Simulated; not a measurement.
ZnCl2 sheet (P-4m2):

```
CELL_PARAMETERS angstrom
3.73114 0.00000 0.00000
0.00000 3.73114 0.00000
0.00000 0.00000 17.71000
ATOMIC_POSITIONS crystal
Zn 0.00000 0.00000 0.50000
Cl 0.50000 0.00000 0.42358
Cl 0.00000 0.50000 0.57642
```

Problem. How large are the leading components of χ(2) far below the gap, by density functional theory with PBE, without spin-orbit coupling?

Solution. By program:

```tsv
component	unnamed code, PBE, with local fields (nm·pm/V)
xxz	0.7
yyz	0.7
```

Sizes are given without sign. The space group P-4m2 has no centre of inversion. A semilocal gap that is too small makes χ(2) too large.

Note: cells built here by substitution need not match a known phase.

Wall times of the underlying runs (PBE, ZnCl2, 3 atoms, k-mesh 7×7×1, cutoff 420 eV), all on 4 threads of Intel Xeon 6975P-C (Granite Rapids), shared host:

| run | wall time |
| --- | --- |
| cell relaxation | 5.1 s |
| SCF and bands | 2 s |
| dielectric response | 92 s |

[Logs are printed without paths, hosts, clocks, repeated set-up lines and the standing remarks that a program may print on its own settings, such as how far it seeks lower states.]
